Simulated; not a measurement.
## k-point convergence of GW for BN (P6_3/mmc)

How dense a mesh does GW need for BN (P6_3/mmc), and how does the time grow?

Method: G0W0 on PBE, plane waves, PAW; PAW set soft_1.

Most raw output is cut from this account.

## 1. The structure

Symmetry: P6_3/mmc, No. 194, hexagonal system. The conventional cell has a = 2.504 Å, b = 2.504 Å, c = 6.661 Å, α = 90.00°, β = 90.00°, γ = 120.00°. B has 3 N at 1.45 Å nearest. Nearest to N lie 3 B at 1.45 Å. Farther neighbours and most contacts between anions are not listed.

The cell and positions come from the Crystallography Open Database and are kept as given unless a step says otherwise.

## 2. The 6×6×2 mesh

Now the one-shot GW correction: screening in the RPA, then the self-energy of the levels asked for. This step takes PAW set soft_1 files.

The input, input.yaml:

```yaml
crystal:
  lattice:
    - [2.50399, 0.0, 0.0]
    - [-1.251995, 2.1685189508, 0.0]
    - [0.0, 0.0, 6.6612]
  atoms:
    - { symbol: B, position: [0.3333333333, 0.6666666667, 0.25] }
    - { symbol: B, position: [0.6666666667, 0.3333333333, 0.75] }
    - { symbol: "N", position: [0.3333333333, 0.6666666667, 0.75] }
    - { symbol: "N", position: [0.6666666667, 0.3333333333, 0.25] }
kpoints:
  mp_grid: { grid: [6, 6, 2] }
hamiltonian:
  xc: pbe
  pseudopotentials: { kind: paw, paw: { folder: soft_1 } }
scf:
  occupations: { method: fixed }
gw:
  n_empty_bands: 82
  ecut_chi: 100
  qp_bands: [v2, c2]
  qp_kpoints: band_edges
  screening: { model: contour_deformation }
```

The run is started by

```bash
> dft run input.yaml --threads 3 --pin off --max-ram 92160MiB --backend cuda --events-out ev --progress --plain --runs-dir out --devices 1 --max-vram 13GiB
```

Wall time 6.4 s (1 × NVIDIA H100 80GB HBM3 (shared by 6 runs) with 3 threads of AMD EPYC 7R13 (Zen 3), shared host); peak memory 1 GiB; 7.9 s of CPU time.

This step gave:

- bands summed: 90
- RPA ε∞ on this mesh (eigenvalues): 2.524, 4.562, 4.562
- plane waves in the screening matrix: 83
- q-points in the mesh: 72
- G0W0 gap on the mesh: 5.721 eV
- k of the valence top: 0.3333, 0.3333, -0.5
- k of the conduction bottom: 0, -0.5, 0
- starting gap on the mesh: 4.285 eV
- Z at the valence top: 0.7858
- Z at the conduction bottom: 0.8199
- least direct G0W0 gap on the computed points: 6.211 eV

The gap on the mesh goes from 4.28 eV to 5.72 eV, a correction of +1.44 eV. Between the two edge states, bare exchange in place of the xc potential would open the gap by 8.49 eV, and correlation takes back 7.06 eV.

## 3. The 9×9×2 mesh

A second mesh at equal bands and cutoff isolates the sampling error.

Edit input.yaml of step 2 so:

```diff
@@ -11,3 +11,3 @@
 kpoints:
-  mp_grid: { grid: [6, 6, 2] }
+  mp_grid: { grid: [9, 9, 2] }
 hamiltonian:
```

Elapsed: 26 s, on 1 × NVIDIA H100 80GB HBM3 (shared by 6 runs) with 3 threads; peak memory 1.1 GiB.

Numbers from this step:

```yaml
bands_summed: 90
rpa_eps_infinity_on_this_mesh_eigenvalues: 2.523, 4.576, 4.576
plane_waves_in_the_screening_matrix: 83
q_points_in_the_mesh: 162
g0w0_gap_on_the_mesh: 5.853 eV
k_of_the_valence_top: 0.3333, 0.3333, -0.5
k_of_the_conduction_bottom: 0.1111, 0.4444, 0
starting_gap_on_the_mesh: 4.400 eV
z_at_the_valence_top: 0.7865
z_at_the_conduction_bottom: 0.8186
least_direct_g0w0_gap_on_the_computed_points: 6.198 eV
```

Against the run with 6×6×2 mesh, 82 empty bands, screening to 100 eV, PAW set soft_1 files, the gap moves by +0.13 eV, while the start moved by +0.12 eV. A band edge is found at another k point on this mesh.

## 4. The 9×9×4 mesh

Edit input.yaml of step 3 so:

```diff
@@ -11,3 +11,3 @@
 kpoints:
-  mp_grid: { grid: [9, 9, 2] }
+  mp_grid: { grid: [9, 9, 4] }
 hamiltonian:
```

Wall time 30 s (1 × NVIDIA H100 80GB HBM3 (shared by 6 runs) with 3 threads); peak memory 1.1 GiB; 45 s of CPU time.

This step gave:

* bands summed: 90
* RPA ε∞ on this mesh (eigenvalues): 2.519, 4.576, 4.576
* plane waves in the screening matrix: 83
* G0W0 gap on the mesh: 5.853 eV
* k of the valence top: 0.3333, 0.3333, -0.5
* k of the conduction bottom: 0.1111, 0.4444, 0
* starting gap on the mesh: 4.401 eV
* least direct G0W0 gap on the computed points: 6.198 eV

Against the run with 9×9×2 mesh, 82 empty bands, screening to 100 eV, PAW set soft_1 files, the gap moves by −0.0001 eV.

## 5. The 12×12×4 mesh

Edit input.yaml of step 4 so:

```diff
@@ -11,3 +11,3 @@
 kpoints:
-  mp_grid: { grid: [9, 9, 4] }
+  mp_grid: { grid: [12, 12, 4] }
 hamiltonian:
```

Wall time 46 s (1 × NVIDIA H100 80GB HBM3 (shared by 6 runs) with 3 threads); peak memory 1.2 GiB; 72 s of CPU time.

Numbers from this step:

* bands summed: 90
* RPA ε∞ on this mesh (eigenvalues): 2.519, 4.577, 4.577
* plane waves in the screening matrix: 83
* G0W0 gap on the mesh: 5.702 eV
* k of the valence top: 0.3333, 0.3333, -0.5
* k of the conduction bottom: 0, -0.5, 0
* starting gap on the mesh: 4.285 eV
* least direct G0W0 gap on the computed points: 6.192 eV

Against the run with 9×9×4 mesh, 82 empty bands, screening to 100 eV, PAW set soft_1 files, the gap moves by −0.15 eV, while the start moved by −0.12 eV. A band edge is found at another k point on this mesh.

## 6. The meshes together

Times are wall times on 1 × NVIDIA H100 80GB HBM3 (shared by 6 runs) with 3 threads of AMD EPYC 7R13 (Zen 3), shared host, good to a factor of about two.

| mesh | points | irreducible | start (eV) | G0W0 (eV) | shift (eV) | RPA ε∞ (mean) | time |
| --- | --- | --- | --- | --- | --- | --- | --- |
| 6×6×2 | 72 | 14 | 4.285 | 5.721 | +1.437 | 3.88 | 6.4 s |
| 9×9×2 | 162 | 24 | 4.400 | 5.853 | +1.453 | 3.89 | 26 s |
| 9×9×4 | 324 | 36 | 4.401 | 5.853 | +1.453 | 3.89 | 30 s |
| 12×12×4 | 576 | 57 | 4.285 | 5.702 | +1.417 | 3.89 | 46 s |

## 7. What came out

```yaml
6x6x2: 5.721 eV (shift +1.437)
9x9x2: 5.853 eV (shift +1.453)
9x9x4: 5.853 eV (shift +1.453)
12x12x4: 5.702 eV (shift +1.417)
settings: PBE start, 82 empty bands, 100 eV
```

**Reading.** The shift is +1.44 eV on 6×6×2 and +1.42 eV on 12×12×4. On 12×12×4 the edges lie at (0.333, 0.333, 0.500) and (0.000, 0.500, 0.000), on 9×9×4 at (0.333, 0.333, 0.500) and (0.111, 0.444, 0.000), so these two shifts belong to different pairs of states. The RPA ε∞ (mean) ranges from 3.88 to 3.89 and ends at 3.89. The starting gap changes too, by 0.12 eV, since the meshes hold different points and converge the density differently. From 72 to 576 points the time grows 7.2-fold. Bands and cutoff are modest here, so the values stand off the basis limit.

[Paths, hosts, dates, memory and timing lines, banners, echoed tables and standing remarks are left out of the program output.]

[Logs are printed without paths, hosts, clocks, repeated set-up lines and the standing remarks that a program may print on its own settings, such as how far it seeks lower states.]

[Runs of the session that timed out or met a known fault of the program may be left out.]

[Cells called generated may have been cut or substituted from an entry of the Crystallography Open Database or the Materials Project.]

[Hosts, paths, dates, database ids (printed as entryN), source tags and the programs' standing remarks are cut or masked in the printed files.]
